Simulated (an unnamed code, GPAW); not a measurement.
**Accuracy in the optics of WSO (model structure)**

Aim: to see which settings the spectrum of WSO (model structure) depends on. The structure is a model built here, which may or may not match a known phase. The cell is first relaxed with the unnamed code.

Program: GPAW 26.7.0. Level of theory: DFT, PBE, plane-wave PAW (GPAW data sets), scalar-relativistic, RPA, optical limit. Results are calculated unless marked as measured.

Report form: the programs' logs are mostly left out.

### 1. The structure

The cell holds 3 atoms: 1 W, 1 S and 1 O. Cell: a = 2.880 Å, b = 2.880 Å, c = 29.460 Å, α = 90.0°, β = 90.0°, γ = 120.0°. The S of the upper face replaced by O in a single layer of WS2. Vacuum lies along c. The height across the vacuum is the one that the program set for its solve, not the one typed.

### 2. Relaxation

Spectra hang on bond lengths, so the cell is first brought to its minimum.

This step: DFT, PBE, plane-wave PAW, default files, scalar-relativistic, relaxation (unnamed code).

The input, input.yaml:

```yaml
crystal:
  lattice:
    - [2.8799516066, 2.9e-09, 0.0]
    - [-1.4399758058, 2.4941112515, 0.0]
    - [0.0, 0.0, 19.125]
  atoms:
    - { symbol: W, position: [0.0, 0.0, 0.5] }
    - { symbol: S, position: [0.3333333333, 0.6666666667, 0.42600938] }
    - { symbol: O, position: [0.3333333333, 0.6666666667, 0.57399062] }
  periodic: [true, true, false]
kpoints:
  mp_grid: { grid: [9, 9, 1] }
scf:
  occupations: { method: fermi_dirac, width: 0.05 }
hamiltonian:
  xc: pbe
output:
  forces: true
  stress: true
relax:
  f_tol: 0.02
  max_steps: 50
  cell: {}
```

Launch:

```sh
$ dft run input.yaml --threads 1 --pin off --max-ram 4096MiB --backend cpu --events-out ev --progress --plain --runs-dir out
```

It took 41 s on 1 thread of Arm Neoverse V1, shared host; peak memory 0.38 GiB.

With the open boundary the program solves in a cell lengthened to 29.5 Å along the normal; volumes below are of that cell.

Step by step:

```tsv
step	energy less that of the first step (eV)	largest force component (eV/Å)	volume (Å³)
1	0.0000	11.2222	211.61
2	-1.4683	1.6132	232.78
3	-1.5335	0.1429	229.39
4	-1.5338	0.0105	230.18
5	-1.5339	0.0064	230.00
6*	-1.5456	0.0072	230.00
7	-1.5455	0.0006	230.41
8*	-1.5457	0.0006	230.41
```

Relaxation steps marked * repeat the geometry before them on a plane-wave basis chosen anew for their cell, so energy and pressure can jump there.

The run keeps the 6 symmetry operations that it works with, so distortions that break them were not tested.

```tsv
cell as run	before	after	change
a (Å)	2.880	3.005	+4.3 %
b (Å)	2.880	3.005	+4.3 %
```

The atoms that moved most (Å, along periodic axes as changes of fractional coordinates times the final cell, across vacuum about the mean position):

```tsv
atom	dx	dy	dz	length
W1	0.000	0.000	0.156	0.156
O3	0.000	0.000	-0.093	0.093
S2	0.000	0.000	-0.063	0.063
```

Final coordinates:

```xyz
3
Lattice="3.0052 0.0000 0.0000 -1.5026 2.6025 0.0000 0.0000 0.0000 29.4603" Properties=species:S:1:pos:R:3
W     0.0000    0.0000    9.7189
S     0.0000    1.7350    8.0840
O     0.0000    1.7350   10.8846
```

The relaxation ends with a largest force component of 6.5e-4 eV/Å.

### 3. Ground state

First the ground state: is it a metal or has it a gap?

This step: DFT, PBE, plane-wave PAW (GPAW data sets), scalar-relativistic, ground state (GPAW 26.7.0).

The cell differs from the one that the last finished run ended in (c 29.460 → 19.125 Å).

The input, gs.py:

```python
from ase import Atoms
from ase.dft.bandgap import bandgap
from gpaw import GPAW, PW, FermiDirac

atoms = Atoms(['W', 'S', 'O'],
              cell=[[3.005156519214, 0.000000003001, 0.000000000000],
                    [-1.502578262206, 2.602541886487, 0.000000000000],
                    [0.000000000000, 0.000000000000, 19.125000000000]],
              scaled_positions=[[0.000000000000, 0.000000000000, 0.512263274100],
                                [0.333333333333, 0.666666666667, 0.426780474600],
                                [0.333333333333, 0.666666666667, 0.573219525400]],
              pbc=[True, True, False])
atoms.calc = GPAW(mode=PW(500), xc='PBE', kpts={'size': (9, 9, 1), 'gamma': True},
                  occupations=FermiDirac(0.05), maxiter=150, txt='gs.txt')
print('energy (eV)', atoms.get_potential_energy())
print('Fermi level (eV)', atoms.calc.get_fermi_level())
print('valence electrons', atoms.calc.get_number_of_electrons())
print('gap (eV)', bandgap(atoms.calc, output=None)[0])
print('direct gap (eV)', bandgap(atoms.calc, direct=True, output=None)[0])
atoms.calc.write('gs.gpw')
```

Launch:

```sh
$ OMP_NUM_THREADS=1 python gs.py
```

This step gave:

- energy: -24.31 eV
- Fermi energy: -0.6570 eV
- gap on the k-mesh: 1.546 eV
- direct gap on the mesh: 2.327 eV
- electrons: 26

There is a gap, 1.55 eV on this mesh (points off the mesh can give less), so no carriers' term is needed.

### 4. Bands for the response

At the fixed density, many empty bands are solved on the mesh of the response, since the spectrum sums over them.

This step: DFT, PBE, plane-wave PAW (GPAW data sets), scalar-relativistic, bands at fixed density (GPAW 26.7.0).

The input, nscf.py:

```python
from ase.dft.bandgap import bandgap
from gpaw import GPAW, FermiDirac

calc = GPAW('gs.gpw').fixed_density(kpts={'size': (24, 24, 1), 'gamma': True}, nbands=50, convergence={'bands': 44},
                                    occupations=FermiDirac(0.001), txt='nscf.txt')
print('gap (eV)', bandgap(calc, output=None)[0])
print('direct gap (eV)', bandgap(calc, direct=True, output=None)[0])
print('top band over the Fermi level (eV)', min(calc.get_eigenvalues(kpt=k)[43] for k in range(len(calc.get_ibz_k_points()))) - calc.get_fermi_level())
calc.write('full.gpw', mode='all')
```

Launch:

```sh
$ OMP_NUM_THREADS=1 python nscf.py
```

This step gave:

| Property | Result |
| --- | --- |
| direct gap on the mesh | 2.320 eV |

### 5. Dielectric function, RPA

Transitions between filled and empty bands, summed over the zone, give the optical response, so mesh, band count and broadening shape it.

The induced potential is part of this response.

This step: DFT, PBE, plane-wave PAW (GPAW data sets), scalar-relativistic, RPA, optical limit (GPAW 26.7.0).

The input, df.py:

```python
from gpaw.response.df import DielectricFunction

df = DielectricFunction('full.gpw', frequencies={'type': 'nonlinear', 'domega0': 0.03, 'omega2': 8},
                        ecut=50,
                        eta=0.2,
                        nbands=44,
                        truncation='2D',
                        txt='df.txt')
for direction in ['x', 'z']:
    df.get_polarizability(xc='RPA', direction=direction, filename=f'df_{direction}.csv')
```

Launch:

```sh
$ OMP_NUM_THREADS=1 python df.py
```

Read-outs, printed or worked out from the files:

```
static polarisability along x : 4.490 Å
strongest absorbance peak     : 4.983 eV
peak absorbance               : 17.42 %
```

Values under the direct gap are tails of Lorentzian lines. The absorbance of the free sheet, E ∥ x by photon energy; read off at these points:

photon energy (eV), absorbance of the free sheet, E ∥ x (%) and a bar:
```
     0.00        0.0 
     0.50        0.0 
     1.00        0.1 
     1.50        0.3 
     2.00        1.0 ##
     2.50        5.1 #########
     3.00        8.8 ###############
     3.43       11.0 ###################
     3.50       10.8 ###################
     4.00       10.0 #################
     4.50       12.3 #####################
     5.00       17.4 ##############################
     5.50       13.4 #######################
     6.00       13.0 #######################
     6.50       11.2 ###################
     7.00        9.9 #################
     7.50       11.5 ####################
     8.00       11.4 ####################
     8.50       12.9 ######################
     9.00       11.4 ####################
     9.50        9.0 ################
    10.00        8.4 ##############
    10.50        9.1 ################
    11.00        7.8 #############
    11.50        8.2 ##############
    12.00        7.8 ##############
    12.50        8.0 ##############
    13.00        5.7 ##########
    13.50        5.4 #########
    14.00        6.0 ##########
    14.50        5.5 ##########
    15.00        5.2 #########
    15.50        5.4 #########
    16.00        5.6 ##########
    16.50        5.1 #########
    17.00        5.0 #########
    17.50        4.8 ########
```

The most distinct maxima of the absorbance of the free sheet, E ∥ x lie at 4.98 and 8.52 eV, the highest at 4.98 eV. 

### 6. Scissors of 1.5 eV

The gap is opened by hand; the transitions move up and the static response falls.

Edit df.py of step 5 so:

```diff
@@ -7,4 +7,5 @@
                         truncation='2D',
+                        eshift=1.5,
                         txt='df.txt')
-for direction in ['x', 'z']:
+for direction in ['x']:
     df.get_polarizability(xc='RPA', direction=direction, filename=f'df_{direction}.csv')
```

Launch:

```sh
$ OMP_NUM_THREADS=1 python df.py
```

This step gave:

| Property | Result |
| --- | --- |
| static polarisability along x | 3.403 Å |
| strongest absorbance peak | 6.479 eV |
| peak absorbance | 21.48 % |

The runs together. Absorbance of the free sheet against photon energy; read off at these points:

```tsv
photon energy (eV)	base run (%)	scissors of 1.5 eV (%)
0.00	0	0
0.50	0.0186	0.00627
1.00	0.0870	0.0266
1.50	0.270	0.0666
2.00	0.955	0.140
2.50	5.12	0.280
3.00	8.78	0.600
3.43	11.0	1.43
3.50	10.8	1.72
4.00	10.0	7.99
4.50	12.3	12.7
5.00	17.4	14.8
5.50	13.4	13.4
6.00	13.0	15.8
6.50	11.2	21.4
7.00	9.87	16.5
7.50	11.5	15.8
8.00	11.4	13.4
8.50	12.9	11.8
9.00	11.4	13.5
9.50	8.97	13.2
10.00	8.37	14.9
10.50	9.06	13.1
11.00	7.75	10.3
11.50	8.21	9.53
12.00	7.82	10.2
12.50	7.98	8.74
13.00	5.72	9.22
13.50	5.38	8.74
14.00	6.04	8.83
14.50	5.51	6.38
15.00	5.18	5.98
15.50	5.42	6.68
16.00	5.58	6.08
16.50	5.12	5.70
17.00	4.96	5.94
17.50	4.75	6.11
```

The static polarisability goes from 4.49 to 3.40 Å and the strongest peak goes from 4.98 to 6.48 eV.

### 7. Tetrahedron sum

Tetrahedron integration interpolates energies linearly between mesh points.

Edit df.py of step 6 so:

```diff
@@ -7,3 +7,3 @@
                         truncation='2D',
-                        eshift=1.5,
+                        integrationmode='tetrahedron integration',
                         txt='df.txt')
```

Launch:

```sh
$ OMP_NUM_THREADS=1 python df.py
```

Numbers from this step:

| Item | Value |
| --- | --- |
| static polarisability along x | 4.413 Å |
| strongest absorbance peak | 4.982 eV |
| peak absorbance | 17.08 % |

The tetrahedron sum gives smoother curves; where it departs from the point sum, at least one of the two isn't converged on this mesh.

The absorbance of the free sheet has structure finer than the step of the table below, so its rows give means over 1 eV, whole bins alone (the curve runs from 0 to 17.9 eV). Peaks (eV: height): base run 5.0: 17.4, 8.5: 12.9; tetrahedron sum 5.0: 17.1, 8.5: 12.9.

The runs together. Absorbance of the free sheet against photon energy; means over each step:

```tsv
photon energy (eV)	base run (%)	tetrahedron sum (%)
1	0.105	0.100
2	1.57	1.41
3	8.65	8.60
4	10.9	10.7
5	15.0	14.8
6	12.6	12.7
7	10.5	10.4
8	11.9	11.8
9	11.2	11.2
10	8.71	8.75
11	8.06	7.95
12	8.01	7.92
13	6.06	6.01
14	5.77	5.66
15	5.25	5.23
16	5.47	5.47
17	4.90	4.92
```

The static polarisability goes from 4.49 to 4.41 Å and the strongest peak stays at 4.98 eV.

### 8. Another setting tried

In this try the input is made faulty on purpose, to show what that does.

The input, df.py:

```python
from gpaw.response.df import DielectricFunction

df = DielectricFunction('full.gpw', frequencies={'type': 'nonlinear', 'domega0': 0.03, 'omega2': 8},
                        ecut=50,
                        eta=0.2,
                        nbands=44,
                        txt='df.txt')
for direction in ['z']:
    df.get_dielectric_function(xc='RPA', direction=direction, filename=f'df_{direction}.csv')
```

Launch:

```sh
$ OMP_NUM_THREADS=1 python df.py
```

The run finished. A setting was moved off its sound value on purpose, so it serves as a test and not as the result.

The fault put into the input: no Coulomb truncation for a sheet.

The cure is to go back to the base run's input.

### 9. Local-field cutoff, 100 eV

The size of the dielectric matrix is changed.

The input, df.py:

```python
from gpaw.response.df import DielectricFunction

df = DielectricFunction('full.gpw', frequencies={'type': 'nonlinear', 'domega0': 0.03, 'omega2': 8},
                        ecut=100,
                        eta=0.2,
                        nbands=44,
                        truncation='2D',
                        txt='df.txt')
for direction in ['z']:
    df.get_polarizability(xc='RPA', direction=direction, filename=f'df_{direction}.csv')
```

Launch:

```sh
$ OMP_NUM_THREADS=1 python df.py
```

The runs together. Im polarisability per area against photon energy; read off at these points:

```tsv
photon energy (eV)	base run (Å)	local-field cutoff, 100 eV (Å)
0.00	0	0
0.50	2.0e-4	2.0e-4
1.00	4.1e-4	4.0e-4
1.50	6.5e-4	6.4e-4
2.00	9.8e-4	9.5e-4
2.50	0.00171	0.00161
3.00	0.00250	0.00237
3.50	0.00427	0.00406
4.00	0.00709	0.00671
4.50	0.0102	0.00974
5.00	0.0265	0.0255
5.50	0.0191	0.0190
6.00	0.0207	0.0207
6.50	0.0210	0.0210
7.00	0.0231	0.0231
7.50	0.0340	0.0338
8.00	0.0428	0.0422
8.50	0.0519	0.0512
9.00	0.0531	0.0524
9.50	0.0625	0.0616
10.00	0.0775	0.0765
10.10	0.0792	0.0783
10.50	0.0766	0.0762
11.00	0.0711	0.0709
11.50	0.0615	0.0610
12.00	0.0836	0.0825
12.50	0.111	0.110
13.00	0.122	0.122
13.50	0.135	0.136
14.00	0.127	0.128
14.50	0.132	0.133
15.00	0.126	0.127
15.50	0.144	0.145
16.00	0.156	0.157
16.50	0.172	0.174
17.00	0.168	0.170
17.50	0.174	0.176
```

The Im polarisability per area (base run) has a distinct peak at 10.1 eV. 

### 10. The ladder

Missteps, static runs and runs along another axis are left out of this table.

The runs compared:

```tsv
no.	run	static polarisability along x (Å)	strongest absorbance peak (eV)
1	dielectric function, RPA	4.490	4.983
2	scissors of 1.5 eV	3.403	6.479
3	tetrahedron sum	4.413	4.982
```

### 11. What came out

```yaml
static_polarisability_along_x: 4.49 Å
strongest_absorbance_peak: 4.98 eV
peak_absorbance: 17.4 %
```

What this shows: The static polarisability, missteps apart, moves most in “scissors of 1.5 eV” (-24 %) and “tetrahedron sum” (-2 %). In the base run the highest peak of the absorbance is 17.4 % of normally incident light, at 4.98 eV (E ∥ x, up to 18 eV). Across the runs of step 10 the static polarisability along x runs from 3.40 Å (scissors of 1.5 eV) to 4.49 Å (dielectric function, RPA). Excitons and phonon-assisted transitions are missing; PBE gaps are as a rule too small, which pulls the onset down and the polarisability up. Spin-orbit coupling is left out although heavy atoms are present. The sum runs over mesh points, so small or evenly spaced maxima can still be ripples of the mesh. The curves end at 18 eV, about where the summed bands run out. GPAW gives the polarisability directly, with the Coulomb interaction cut off across the sheet. In this version of GPAW the matrix elements of the optical limit are incomplete, which can lower ε − 1 by up to a tenth where first-row anions or d states rule, and shift it by more in d metals.

[Machine, clock and banner lines and Python warnings are left out of the logs.]

[Logs are printed without paths, hosts, clocks, repeated set-up lines and the standing remarks that a program may print on its own settings, such as how far it seeks lower states.]

[Hosts, paths, dates, database ids (printed as entryN), source tags and the programs' standing remarks are cut or masked in the printed files.]
